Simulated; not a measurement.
# ZnO (P6_3mc): C_Zn, q = +2

How does the lattice of ZnO (P6_3mc) respond to C_Zn at charge +2, and which states lie at the filling edge? The model is a cell of 72 host atoms with 1 Zn taken out and 1 C put in.

Method: plane-wave PAW DFT, r2SCAN; relaxation and single points of a defect supercell at fixed charge in a uniform background.

## (1) Starting point

The cell holds 72 atoms: 35 Zn, 36 O and 1 C. Its edges and angles: a = 9.705 Å, b = 9.705 Å, c = 10.424 Å, α = 90.0°, β = 90.0°, γ = 120.0°. It derives from ZnO (space group P6_3mc). Nearest the centre at fractional (0.444, 0.556, 0.500): C38 at 0.00 Å, O11 at 1.97 Å, O43 at 1.97 Å, O35 at 1.97 Å, O40 at 1.98 Å, Zn9 at 3.21 Å, Zn41 at 3.21 Å, Zn13 at 3.21 Å. The cell carries charge +2.

Structure file:

```xyz
72
Lattice="9.7047 0.0000 0.0000 -4.8523 8.4045 0.0000 0.0000 0.0000 10.4244" Properties=species:S:1:pos:R:3 pbc="T T T"
Zn    1.6174    0.9338    2.6083
Zn    0.0000    1.8677    0.0022
O     1.6174    0.9338    4.5862
O     0.0000    1.8677    1.9801
Zn    1.6174    0.9338    7.8205
Zn    0.0000    1.8677    5.2144
O     1.6174    0.9338    9.7984
O     0.0000    1.8677    7.1923
Zn    0.0000    3.7353    2.6083
Zn   -1.6174    4.6692    0.0022
O     0.0000    3.7353    4.5862
O    -1.6174    4.6692    1.9801
Zn    0.0000    3.7353    7.8205
Zn   -1.6174    4.6692    5.2144
O     0.0000    3.7353    9.7984
O    -1.6174    4.6692    7.1923
Zn   -1.6174    6.5368    2.6083
Zn   -3.2349    7.4707    0.0022
O    -1.6174    6.5368    4.5862
O    -3.2349    7.4707    1.9801
Zn   -1.6174    6.5368    7.8205
Zn   -3.2349    7.4707    5.2144
O    -1.6174    6.5368    9.7984
O    -3.2349    7.4707    7.1923
Zn    4.8523    0.9338    2.6083
Zn    3.2349    1.8677    0.0022
O     4.8523    0.9338    4.5862
O     3.2349    1.8677    1.9801
Zn    4.8523    0.9338    7.8205
Zn    3.2349    1.8677    5.2144
O     4.8523    0.9338    9.7984
O     3.2349    1.8677    7.1923
Zn    3.2349    3.7353    2.6083
Zn    1.6174    4.6692    0.0022
O     3.2349    3.7353    4.5862
O     1.6174    4.6692    1.9801
Zn    3.2349    3.7353    7.8205
C     1.6174    4.6692    5.2144
O     3.2349    3.7353    9.7984
O     1.6174    4.6692    7.1923
Zn    1.6174    6.5368    2.6083
Zn    0.0000    7.4707    0.0022
O     1.6174    6.5368    4.5862
O     0.0000    7.4707    1.9801
Zn    1.6174    6.5368    7.8205
Zn    0.0000    7.4707    5.2144
O     1.6174    6.5368    9.7984
O     0.0000    7.4707    7.1923
Zn    8.0872    0.9338    2.6083
Zn    6.4698    1.8677    0.0022
O     8.0872    0.9338    4.5862
O     6.4698    1.8677    1.9801
Zn    8.0872    0.9338    7.8205
Zn    6.4698    1.8677    5.2144
O     8.0872    0.9338    9.7984
O     6.4698    1.8677    7.1923
Zn    6.4698    3.7353    2.6083
Zn    4.8523    4.6692    0.0022
O     6.4698    3.7353    4.5862
O     4.8523    4.6692    1.9801
Zn    6.4698    3.7353    7.8205
Zn    4.8523    4.6692    5.2144
O     6.4698    3.7353    9.7984
O     4.8523    4.6692    7.1923
Zn    4.8523    6.5368    2.6083
Zn    3.2349    7.4707    0.0022
O     4.8523    6.5368    4.5862
O     3.2349    7.4707    1.9801
Zn    4.8523    6.5368    7.8205
Zn    3.2349    7.4707    5.2144
O     4.8523    6.5368    9.7984
O     3.2349    7.4707    7.1923
```

Known beforehand: the electronic dielectric constant, (5.30, 5.30, 5.34), and the static one, (10.07, 10.07, 10.93), from a response run on this crystal (DFPT, PBEsol) at that run's own cell.

The cell's shortest repeat is 9.7 Å.

## (2) Relaxing the atoms, r2SCAN

Each atom starts 0.05 Å or so off its site in a random direction: a symmetric start keeps its symmetry, and would miss off-centre moves and Jahn–Teller distortions. Forces are taken at one point at (¼, ¼, ¼). The cell holds 2 electrons fewer than the neutral one, with a uniform background that keeps it neutral on the whole.

Input file qp2.relax/input.yaml:

```yaml
crystal:
  lattice:
    - [3.23489549, 0.0, 0.0]
    - [-1.61744775, 2.80150168, 0.0]
    - [0.0, 0.0, 5.2122085]
  atoms:
    - { symbol: Zn, position: [0.66666667, 0.33333333, 0.50041752] }
    - { symbol: Zn, position: [0.33333333, 0.66666667, 0.00041752] }
    - { symbol: O, position: [0.66666667, 0.33333333, 0.87989248] }
    - { symbol: O, position: [0.33333333, 0.66666667, 0.37989248] }
  supercell: [3, 3, 2]
  defects: [{ substitution: { at: 37, symbol: C } }]
total_charge: 2
basis:
  ecutwfc: 500
  xc_grid: 2
hamiltonian:
  xc: r2scan
  pseudopotentials: { kind: paw, paw: { folder: soft_1 } }
kpoints:
  mp_grid: { grid: [1, 1, 1], shift: [0.25, 0.25, 0.25] }
scf:
  occupations: { method: fixed }
  max_iter: 80
output:
  forces: true
  charged_corrections: { epsilon: [5.3, 5.3, 5.34], static_epsilon: [10.07, 10.07, 10.93] }
relax:
  f_tol: 0.02
  max_steps: 80
  random_displacement: { amplitude: 0.05, seed: 2534 }
checkpoint:
  write: "../qp2.relax.run"
  compress: false
  write_wavefunctions: true
  write_every: 100000
```

Launch:

```
dft run input.yaml --threads 4 --pin off --max-ram 15073MiB --backend cpu --events-out ev --progress --plain --runs-dir out
```

Numbers of over 12 decimals in the logs are rounded to 6 here.

The program printed:

```text
[... repeated set-up lines and file paths are left out, and long positions are rounded to six places ...]
Engine: dft, aarch64-unknown-linux-gnu
Pseudopotentials: kind: paw
Pseudopotential: Zn, paw, valence charge 12, recommended cutoff 500 eV (meta_gga), soft_1/Zn.paw
Pseudopotential: O, paw, valence charge 6, recommended cutoff 500 eV (meta_gga), soft_1/O.paw
Pseudopotential: C, paw, valence charge 4, recommended cutoff 500 eV (meta_gga), soft_1/C.paw
Functional definition: r2SCAN
  parameter k0 = 0.174
  parameter k1 = 0.065
  parameter a1 = 4.9479
  exchange = r2scan_x(k0 = k0, k1 = k1, a1 = a1)
  correlation = r2scan_c
Crystal: 72 atoms, lattice volume = 850.248 Å³
Basis set: ecut = 500 eV, 21561 PW (Γ), exchange–correlation on 144×144×160 points (8 copies of the dense FFT grid, shifted against one another)
Bands: 391, of which v1, the nominal top of the filled ones, is band 319 counted from 1 (318 counted from 0)
Symmetry: 1 space group operations
k-points: 1
Non-local potential: Zn, projectors of the file, l = 0: 2, l = 1: 2, l = 2: 3, l = 3: 1
Non-local potential: O, projectors of the file, l = 0: 2, l = 1: 2, l = 2: 1
Non-local potential: C, projectors of the file, l = 0: 2, l = 1: 2, l = 2: 1
PAW form: soft (Blöchl's): semilocal exchange-correlation on the pseudo side does not see the compensation charge
PAW frozen core: Zn, regenerated for the run's functional (the file was generated under x = pbe(κ = 0.804, μ = 0.219515), c = pbe(β = 0.066725))
PAW frozen core: O, regenerated for the run's functional (the file was generated under x = pbe(κ = 0.804, μ = 0.219515), c = pbe(β = 0.066725))
PAW frozen core: C, regenerated for the run's functional (the file was generated under x = pbe(κ = 0.804, μ = 0.219515), c = pbe(β = 0.066725))
PAW one-centre angular grid: Zn, 590 points (default); XC on 160 Gauss nodes
PAW one-centre angular grid: O, 302 points (default); XC on 160 Gauss nodes
PAW one-centre angular grid: C, 302 points (default); XC on 219 of its mesh's 2255 points in the sphere
Initial density: superposition of atomic densities (chi_scale 0.1, normalization cell, long waves kept (reshape's long-wave potential 0.43 eV rms))
Initial wavefunctions: pseudopotential atomic-orbital guess
Functional: x = r2scan, c = r2scan; τ floored in thin density (d = 2e-4 eV/Å³)
SCF iter   1: F=—  HF=-137181.694664 eV  |F-HF|=—  |Δ(HF+E_count)|=         —  Δρ=1.42e-1  dr2=1.19e2  dr2_τ=2.04e0  ethr=3.10e-3  ⟨swp⟩=4.0  Hψ=1425  notcnv=0  defer=68
preconditioner: auto → Resta (q_TF=auto, 2.601 Å⁻¹)  ε∞=5.6  [insulator: Δε(μ)=2.680 eV  Ē_g=14.982 eV  n_scr=242 (ndim 8)  ℏωp=32.2 eV  f_vac=0.000  ε∞_Penn≈5.6]
SCF iter   2: F=—  HF=-137150.605529 eV  |F-HF|=—  |Δ(HF+E_count)|=    3.11e1  Δρ=3.45e-2  dr2=1.28e1  dr2_τ=4.64e-1  ethr=3.10e-3  ⟨swp⟩=3.0  Hψ=755  notcnv=0  defer=70
SCF iter   3: F=—  HF=-137148.066941 eV  |F-HF|=—  |Δ(HF+E_count)|=    2.54e0  Δρ=2.28e-2  dr2=3.92e0  dr2_τ=1.10e-1  ethr=2.00e-3  ⟨swp⟩=3.0  Hψ=711  notcnv=0  defer=70
SCF iter   4: F=—  HF=-137148.472863 eV  |F-HF|=—  |Δ(HF+E_count)|=   4.06e-1  Δρ=2.25e-2  dr2=6.19e0  dr2_τ=1.56e-1  ethr=6.15e-4  ⟨swp⟩=2.0  Hψ=643  notcnv=0  defer=69
SCF iter   5: F=—  HF=-137149.283849 eV  |F-HF|=—  |Δ(HF+E_count)|=   8.11e-1  Δρ=2.28e-2  dr2=5.59e0  dr2_τ=3.67e-1  ethr=6.15e-4  ⟨swp⟩=3.0  Hψ=752  notcnv=0  defer=70
SCF iter   6: F=—  HF=-137148.929698 eV  |F-HF|=—  |Δ(HF+E_count)|=   3.54e-1  Δρ=1.56e-2  dr2=3.59e0  dr2_τ=4.02e-2  ethr=6.15e-4  ⟨swp⟩=2.0  Hψ=330  notcnv=0  defer=69
SCF iter   7: F=—  HF=-137148.747567 eV  |F-HF|=—  |Δ(HF+E_count)|=   1.82e-1  Δρ=1.41e-2  dr2=2.75e0  dr2_τ=6.10e-2  ethr=5.63e-4  ⟨swp⟩=2.0  Hψ=330  notcnv=0  defer=69
SCF iter   8: F=—  HF=-137148.562430 eV  |F-HF|=—  |Δ(HF+E_count)|=   1.85e-1  Δρ=1.04e-2  dr2=1.81e0  dr2_τ=3.29e-2  ethr=4.31e-4  ⟨swp⟩=2.0  Hψ=329  notcnv=0  defer=70
SCF iter   9: F=—  HF=-137148.379064 eV  |F-HF|=—  |Δ(HF+E_count)|=   1.83e-1  Δρ=5.90e-3  dr2=6.46e-1  dr2_τ=1.14e-2  ethr=2.83e-4  ⟨swp⟩=2.0  Hψ=428  notcnv=0  defer=70
SCF iter  10: F=—  HF=-137148.559723 eV  |F-HF|=—  |Δ(HF+E_count)|=   1.81e-1  Δρ=1.57e-2  dr2=4.17e0  dr2_τ=8.81e-2  ethr=1.01e-4  ⟨swp⟩=2.0  Hψ=331  notcnv=0  defer=70  recentre
SCF iter  11: F=—  HF=-137148.385004 eV  |F-HF|=—  |Δ(HF+E_count)|=   1.75e-1  Δρ=6.74e-3  dr2=8.35e-1  dr2_τ=1.65e-2  ethr=1.01e-4  ⟨swp⟩=2.0  Hψ=428  notcnv=0  defer=70
SCF iter  12: F=—  HF=-137148.374302 eV  |F-HF|=—  |Δ(HF+E_count)|=   1.07e-2  Δρ=6.19e-3  dr2=6.92e-1  dr2_τ=1.40e-2  ethr=1.01e-4  ⟨swp⟩=1.0  Hψ=327  notcnv=0  defer=64
SCF iter  13: F=—  HF=-137148.373754 eV  |F-HF|=—  |Δ(HF+E_count)|=   5.47e-4  Δρ=1.18e-2  dr2=2.41e0  dr2_τ=5.13e-2  ethr=1.01e-4  ⟨swp⟩=1.0  Hψ=327  notcnv=0  defer=64  recentre
SCF iter  14: F=—  HF=-137148.360592 eV  |F-HF|=—  |Δ(HF+E_count)|=   1.32e-2  Δρ=3.64e-3  dr2=2.27e-1  dr2_τ=3.86e-3  ethr=1.01e-4  ⟨swp⟩=1.0  Hψ=327  notcnv=0  defer=64
SCF iter  15: F=—  HF=-137148.358081 eV  |F-HF|=—  |Δ(HF+E_count)|=   2.51e-3  Δρ=2.59e-3  dr2=1.18e-1  dr2_τ=2.15e-3  ethr=3.56e-5  ⟨swp⟩=1.0  Hψ=327  notcnv=0  defer=64
SCF iter  16: F=—  HF=-137148.376595 eV  |F-HF|=—  |Δ(HF+E_count)|=   1.85e-2  Δρ=1.30e-2  dr2=2.96e0  dr2_τ=6.23e-2  ethr=1.85e-5  ⟨swp⟩=1.0  Hψ=327  notcnv=0  defer=70  recentre
SCF iter  17: F=—  HF=-137148.369344 eV  |F-HF|=—  |Δ(HF+E_count)|=   7.25e-3  Δρ=1.19e-2  dr2=2.45e0  dr2_τ=5.20e-2  ethr=1.85e-5  ⟨swp⟩=1.0  Hψ=327  notcnv=0  defer=64
SCF iter  18: F=—  HF=-137148.358837 eV  |F-HF|=—  |Δ(HF+E_count)|=   1.05e-2  Δρ=3.61e-3  dr2=2.28e-1  dr2_τ=4.94e-3  ethr=1.85e-5  ⟨swp⟩=1.0  Hψ=327  notcnv=0  defer=64
SCF iter  19: F=—  HF=-137148.357485 eV  |F-HF|=—  |Δ(HF+E_count)|=   1.35e-3  Δρ=9.40e-4  dr2=1.34e-2  dr2_τ=6.36e-4  ethr=1.85e-5  ⟨swp⟩=1.0  Hψ=327  notcnv=0  defer=64
SCF iter  20: F=—  HF=-137148.357518 eV  |F-HF|=—  |Δ(HF+E_count)|=   3.25e-5  Δρ=1.74e-3  dr2=5.34e-2  dr2_τ=1.36e-3  ethr=2.10e-6  ⟨swp⟩=1.0  Hψ=327  notcnv=0  defer=64  recentre
SCF iter  21: F=—  HF=-137148.357305 eV  |F-HF|=—  |Δ(HF+E_count)|=   2.13e-4  Δρ=7.31e-4  dr2=8.86e-3  dr2_τ=1.46e-4  ethr=2.10e-6  ⟨swp⟩=1.0  Hψ=327  notcnv=0  defer=64
SCF iter  22: F=—  HF=-137148.357974 eV  |F-HF|=—  |Δ(HF+E_count)|=   6.69e-4  Δρ=3.37e-4  dr2=1.81e-3  dr2_τ=3.05e-5  ethr=1.39e-6  ⟨swp⟩=1.0  Hψ=391  notcnv=0  defer=64
SCF iter  23: F=—  HF=-137148.357958 eV  |F-HF|=—  |Δ(HF+E_count)|=   1.56e-5  Δρ=3.21e-4  dr2=1.82e-3  dr2_τ=4.00e-5  ethr=2.84e-7  ⟨swp⟩=1.0  Hψ=327  notcnv=0  defer=64
[...]
relax step   4: F+E_penalty+E_count = -137155.15201674 eV  Δ(F+E_penalty+E_count) = -1.891e0 eV  max|allowed force component| = 3.533e0 eV/Å  Δτ_max = 0.1217 Å  (6 SCF iters, dr2 threshold 1.00e-4 eV, accepted)
relax step   5: F+E_penalty+E_count = -137156.32450699 eV  Δ(F+E_penalty+E_count) = -1.172e0 eV  max|allowed force component| = 2.062e0 eV/Å  Δτ_max = 0.1976 Å  (7 SCF iters, dr2 threshold 1.00e-4 eV, accepted)
relax step   6: F+E_penalty+E_count = -137156.46312138 eV  Δ(F+E_penalty+E_count) = -1.386e-1 eV  max|allowed force component| = 3.175e-1 eV/Å  Δτ_max = 0.1197 Å  (6 SCF iters, dr2 threshold 1.00e-4 eV, accepted)
relax step   7: F+E_penalty+E_count = -137156.53316952 eV  Δ(F+E_penalty+E_count) = -7.005e-2 eV  max|allowed force component| = 1.286e-1 eV/Å  Δτ_max = 0.0711 Å  (7 SCF iters, dr2 threshold 6.30e-6 eV, accepted)
relax step   8: F+E_penalty+E_count = -137156.53749982 eV  Δ(F+E_penalty+E_count) = -4.330e-3 eV  max|allowed force component| = 9.079e-2 eV/Å  Δτ_max = 0.0288 Å  (7 SCF iters, dr2 threshold 1.03e-6 eV, accepted)
relax step   9: F+E_penalty+E_count = -137156.53913026 eV  Δ(F+E_penalty+E_count) = -1.630e-3 eV  max|allowed force component| = 2.633e-2 eV/Å  Δτ_max = 0.0150 Å  (6 SCF iters, dr2 threshold 1.35e-6 eV, accepted)
SCF iter   1: F=—  HF=-137156.536076 eV  |F-HF|=—  |Δ(HF+E_count)|=         —  Δρ=9.24e-4  dr2=3.31e-3  dr2_τ=1.40e-2  ethr=5.47e-6  ⟨swp⟩=5.0  Hψ=883  notcnv=0  defer=70
SCF iter   2: F=—  HF=-137156.538702 eV  |F-HF|=—  |Δ(HF+E_count)|=   2.63e-3  Δρ=4.89e-4  dr2=7.78e-4  dr2_τ=2.03e-5  ethr=5.18e-7  ⟨swp⟩=2.0  Hψ=743  notcnv=0  defer=70
SCF iter   3: F=—  HF=-137156.538654 eV  |F-HF|=—  |Δ(HF+E_count)|=   4.82e-5  Δρ=1.00e-4  dr2=4.77e-5  dr2_τ=7.18e-6  ethr=1.22e-7  ⟨swp⟩=3.0  Hψ=606  notcnv=0  defer=68
SCF iter   4: F=—  HF=-137156.539360 eV  |F-HF|=—  |Δ(HF+E_count)|=   7.06e-4  Δρ=3.17e-5  dr2=5.37e-6  dr2_τ=7.86e-7  ethr=7.48e-9  ⟨swp⟩=3.0  Hψ=646  notcnv=0  defer=66
SCF iter   5: F=—  HF=-137156.539360 eV  |F-HF|=—  |Δ(HF+E_count)|=   2.41e-7  Δρ=1.19e-5  dr2=8.98e-7  dr2_τ=3.76e-8  ethr=8.41e-10  ⟨swp⟩=2.0  Hψ=644  notcnv=0  defer=66
SCF iter   6: F=—  HF=-137156.539360 eV  |F-HF|=—  |Δ(HF+E_count)|=   3.54e-7  Δρ=6.66e-6  dr2=2.95e-7  dr2_τ=1.58e-8  ethr=1.41e-10  ⟨swp⟩=2.0  Hψ=644  notcnv=0  defer=66
SCF iter   7: F=-137156.539360 eV  HF=-137156.539360 eV  |F-HF|=2.07e-9  |Δ(HF+E_count)|=   3.97e-8  Δρ=1.44e-6  dr2=1.58e-8  dr2_τ=7.42e-10  ethr=1.57e-11  ⟨swp⟩=4.0  Hψ=1310  notcnv=0
SCF 10 converged in 7 iterations: F = -137156.539360 eV  dr2 = 1.58e-8
relax step  10: F+E_penalty+E_count = -137156.53936016 eV  Δ(F+E_penalty+E_count) = -2.299e-4 eV  max|allowed force component| = 6.096e-3 eV/Å  Δτ_max = 0.0061 Å  (7 SCF iters, accepted)
NSCF: frozen V_eff on 1 k-points
the band table was solved once a step of the walk had ended and its energy, with any forces and stress, was formed, with the checks that follow a solve (1547 applications of the Hamiltonian). They found nothing against the state; [...]
iter 1 solved again at ethr=2.49e-12 eV; its pass at ethr=3.10e-3 eV (dr2=1.59e-8 eV) is discarded
SCF iter   1: F=—  HF=-137156.539360 eV  |F-HF|=—  |Δ(HF+E_count)|=         —  Δρ=1.44e-6  dr2=1.58e-8  dr2_τ=7.43e-10  ethr=2.49e-12  ⟨swp⟩=2.0  Hψ=1374  notcnv=0
SCF iter   2: F=-137156.539360 eV  HF=-137156.539360 eV  |F-HF|=3.78e-10  |Δ(HF+E_count)|=   1.72e-9  Δρ=7.86e-7  dr2=6.26e-9  dr2_τ=1.65e-10  ethr=2.48e-12  ⟨swp⟩=3.0  Hψ=718  notcnv=0
SCF 11 converged in 2 iterations: F = -137156.539360 eV  dr2 = 6.26e-9
NSCF: frozen V_eff on 1 k-points
the band table was solved once a step of the walk had ended and its energy, with any forces and stress, was formed, with the checks that follow a solve (1110 applications of the Hamiltonian). They found nothing against the state; [...]
SCF converged after 2 iterations
Free energy (F): -137156.539360 eV
Harris-Foulkes:  -137156.539360 eV  (|F-HF|=3.78e-10)
Internal energy: -137156.539360 eV  (E = F + TS)
E sigma→0 (E₀):  -137156.539360 eV
Fermi energy:    6.603439 eV
--- Per-component energies (eV) ---
  E_band       = 709.172402
  E_kinetic    = 11234.453191
  E_local      = -78528.114494  (includes V_loc(G=0)·N_el)
  E_nonlocal   = 30983.989224
  E_hartree    = 29585.118470
  E_xc         = -4995.685777
  E_vxc        = -5462.594406  (∫ρ·V_xc dr)
  E_paw        = -73174.684284  (= ΣΔE_a)
  E_vpaw       = -17011.296929  (= ΣTr[D̂ρ^β])
  E_aug_tail   = 0.011740  (compensation charges beyond the density's cutoff)
  E_vtau       = 322.488537  (kinetic-family band-sum trace: ∫τ·v_τ [+ j·A + Jᵃ·Aᵃ] dr)
  E_ewald      = -52254.061186
  E_core_change = -7.566245  (= ΣΔE_core)
  E_smearing   = -0.000000  (= −TS)
  E_closure    = 0.000000  (closes the sum)
  E_deformation_potential = 27.992776  (in the stress; not in F)
  Σ components = -137156.539360   (vs F -137156.539360, Δ=0.00e0)
--- Forces (eV/Å), atoms counted from 1 ---
  atom   1  Zn    -0.00179663     0.00364617    -0.00029596
  atom   2  Zn     0.00153471    -0.00362871    -0.00228809
  [... 6 atoms left out ...]
  atom   9  Zn    -0.00251420     0.00278323    -0.00057151
  [... 1 atom left out ...]
  atom  11  O      0.00340448    -0.00608900     0.00192651
  [... 1 atom left out ...]
  atom  13  Zn    -0.00277709     0.00424590     0.00333156
  [... 19 atoms left out ...]
  atom  33  Zn     0.00027269     0.00310448    -0.00036466
  [... 1 atom left out ...]
  atom  35  O     -0.00500087    -0.00329700    -0.00247027
  [... 2 atoms left out ...]
  atom  38  C      0.00122385     0.00499661    -0.00122646
  [... 1 atom left out ...]
  atom  40  O      0.00089867    -0.00211965    -0.00319052
  atom  41  Zn    -0.00183598     0.00248744     0.00036356
  [... 1 atom left out ...]
  atom  43  O      0.00192077     0.00407222     0.00346567
  [... 1 atom left out ...]
  atom  45  Zn    -0.00345307     0.00325217     0.00350722
  [... 27 atoms left out ...]
  max |Σ_I F_I| component: 1.79e-3 eV/Å
--- Charged-cell corrections in eV (Makov–Payne, q = +2.000 e, ε = [10.070, 10.070, 10.930]) ---
  F (periodic)     = -137156.539360  (uncorrected; the corrections below are reported, never added to it)
  E_corr1          = +0.837245  (monopole, q²α_M/2ε̄L, of the cell on which ε is isotropic)
  F Makov-Payne    = -137155.702115  (F + E_corr1; no measured alignment; for a localised charge, not one spread in a band: unchecked)
  no potential alignment in this run, which stands beside a crystal: run the host's input off dft write-host-input, and read the two finished runs by dft place-levels (neither reads a slab, a wire or a sheet, whose cell leaves a vacuum)
--- Band table (eV) ---
  k-point 0: bands = ["-16.1589", "-12.9133", "-12.8868", "-12.8753", [... 383 left out ...] "17.2944", "17.5011", "17.5919", "17.6436"]
--- Relaxed structure (10 steps of the walk, 10 accepted, 0 SCFs on fresh bases) ---
  F+E_penalty+E_count = -137156.53936016 eV   max|allowed force component| = 6.096e-3 eV/Å
  atoms:
    - { symbol: Zn, position: [0.221904, 0.110112, 0.245975] }
    - { symbol: Zn, position: [0.111886, 0.225389, 0.000717] }
    [... 6 atoms left out ...]
    - { symbol: Zn, position: [0.229883, 0.447742, 0.251490] }
    [... 1 atom left out ...]
    - { symbol: O, position: [0.282917, 0.475081, 0.455626] }
    [... 1 atom left out ...]
    - { symbol: Zn, position: [0.220339, 0.442923, 0.741991] }
    [... 19 atoms left out ...]
    - { symbol: Zn, position: [0.551665, 0.447818, 0.251454] }
    [... 1 atom left out ...]
    - { symbol: O, position: [0.525090, 0.474693, 0.455732] }
    [... 2 atoms left out ...]
    - { symbol: C, position: [0.444279, 0.555500, 0.500693] }
    [... 1 atom left out ...]
    - { symbol: O, position: [0.444305, 0.555396, 0.639137] }
    - { symbol: Zn, position: [0.551787, 0.769658, 0.251454] }
    [... 1 atom left out ...]
    - { symbol: O, position: [0.524692, 0.716762, 0.455627] }
    [... 1 atom left out ...]
    - { symbol: Zn, position: [0.556710, 0.779141, 0.742000] }
    [... 27 atoms left out ...]
```

Run time: 6.5 min. Hardware: 4 threads of Arm Neoverse V1, shared host; peak memory 2.8 GiB.

The steps of the relaxation:

```
step  energy less that of the first step (eV)  largest force component (eV/Å)
   1                                   0.0000                          2.4601
   2                                  -2.2201                          4.1168
   3                                  -4.9026                          4.4814
   4                                  -6.7941                          3.5335
   5                                  -7.9666                          2.0623
   6                                  -8.1052                          0.3175
   7                                  -8.1752                          0.1286
   8                                  -8.1795                          0.0908
   9                                  -8.1812                          0.0263
  10                                  -8.1814                          0.0061
```

The atoms that moved most (Å, from the sites as typed, ahead of the random displacement, the mean shift of all atoms taken out):

```
atom      dx      dy      dz  length
 O43  -0.002  -0.512   0.168   0.539
 O11   0.441   0.259   0.168   0.538
 O35  -0.441   0.255   0.169   0.537
 O40   0.000   0.000  -0.525   0.525
 O15   0.013   0.010  -0.093   0.095
 O47  -0.001  -0.015  -0.093   0.094
 O39  -0.017   0.011  -0.089   0.091
Zn13  -0.010  -0.012  -0.081   0.083
```

The largest force component ends at 0.0061 eV/Å, within the tolerance of 0.02 eV/Å. The energy fell by 8.18 eV, counted from the randomly displaced start.

Neighbours of C38 at the end:

```
atom  distance (Å)
 O43         1.434
 O11         1.435
 O35         1.437
 O40         1.443
Zn45         3.140
Zn13         3.142
Zn37         3.153
Zn41         3.161
 Zn9         3.162
Zn33         3.165
```

Among the atoms that came to bonding distance: O11–C38 1.44 Å (from 1.97); O35–C38 1.44 Å (from 1.97); O40–C38 1.44 Å (from 1.98).

[end of part 1 of 2]

[Logs are printed without paths, hosts, clocks, repeated set-up lines and the standing remarks that a program may print on its own settings, such as how far it seeks lower states.]

[Hosts, paths, dates, database ids (printed as entryN), source tags and the programs' standing remarks are cut or masked in the printed files.]

[A defect's name tells the site on which it was built; relaxed atoms can leave that site.]

[For some hosts the program warned that the k-mesh of the response run may be too coarse for force constants and the static dielectric constant; such warnings are not shown here.]
